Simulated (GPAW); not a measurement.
**AgI (Iodargyrite): optical spectrum from first principles**

It takes space group P6_3mc (No. 186, hexagonal). Conventional cell: a = 4.590 Å, b = 4.590 Å, c = 7.520 Å, α = 90.00°, β = 90.00°, γ = 120.00°. I has 4 Ag at 2.78 to 2.82 Å nearest. Nearest to Ag lie 4 I at 2.78 to 2.82 Å. Farther neighbours and most contacts between anions are not listed.

- method: DFT, PBE, plane-wave PAW (GPAW data sets), scalar-relativistic, RPA, optical limit (and 1 further level or step)
- program: GPAW 26.7.0
- settings of one run: response mesh 8×8×4, line width 0.15 eV, local field cutoff 50 eV, cutoff 400 eV, RPA kernel
- cost: 2 runs, 3.1 min in all on 1 thread of Arm Neoverse V2, shared host (the runs of this entry)
- notes: The database entry behind the starting cell is an old determination (1935). The mesh misses the corner K of the hexagonal zone, so gaps read from it can be too wide where band edges lie there. In this version of GPAW the matrix elements of the optical limit are incomplete, which can lower ε − 1 by up to a tenth where first-row anions or d states rule, and shift it by more in d metals. Excitons and phonon-assisted transitions are missing; PBE gaps are as a rule too small, which pulls the onset down and ε∞ up. Distinct maxima of Im ε, read by a parabola through the highest points, lie at 4.93 eV (4.3), 6.14 eV (5.4), 7.13 eV (4.7) and 7.76 eV (4.3) for E ∥ x. Spin-orbit coupling is left out although heavy atoms are present.
- electronic dielectric constant ε∞, mean over x, y and z (by symmetry where fewer were run) (RPA): 4.85
- main peak of Im epsilon, first axis: 6.14 eV

At this level (PBE, RPA) AgI has a mean ε∞ = 4.85 and n = 2.24 at 1550 nm (E ∥ x), and Im ε peaks at 6.1 eV (E ∥ x). On the mesh the gap is 1.37 eV and the least direct gap 1.37 eV.

[Hosts, paths, dates, database ids (printed as entryN), source tags and the programs' standing remarks are cut or masked in the printed files.]
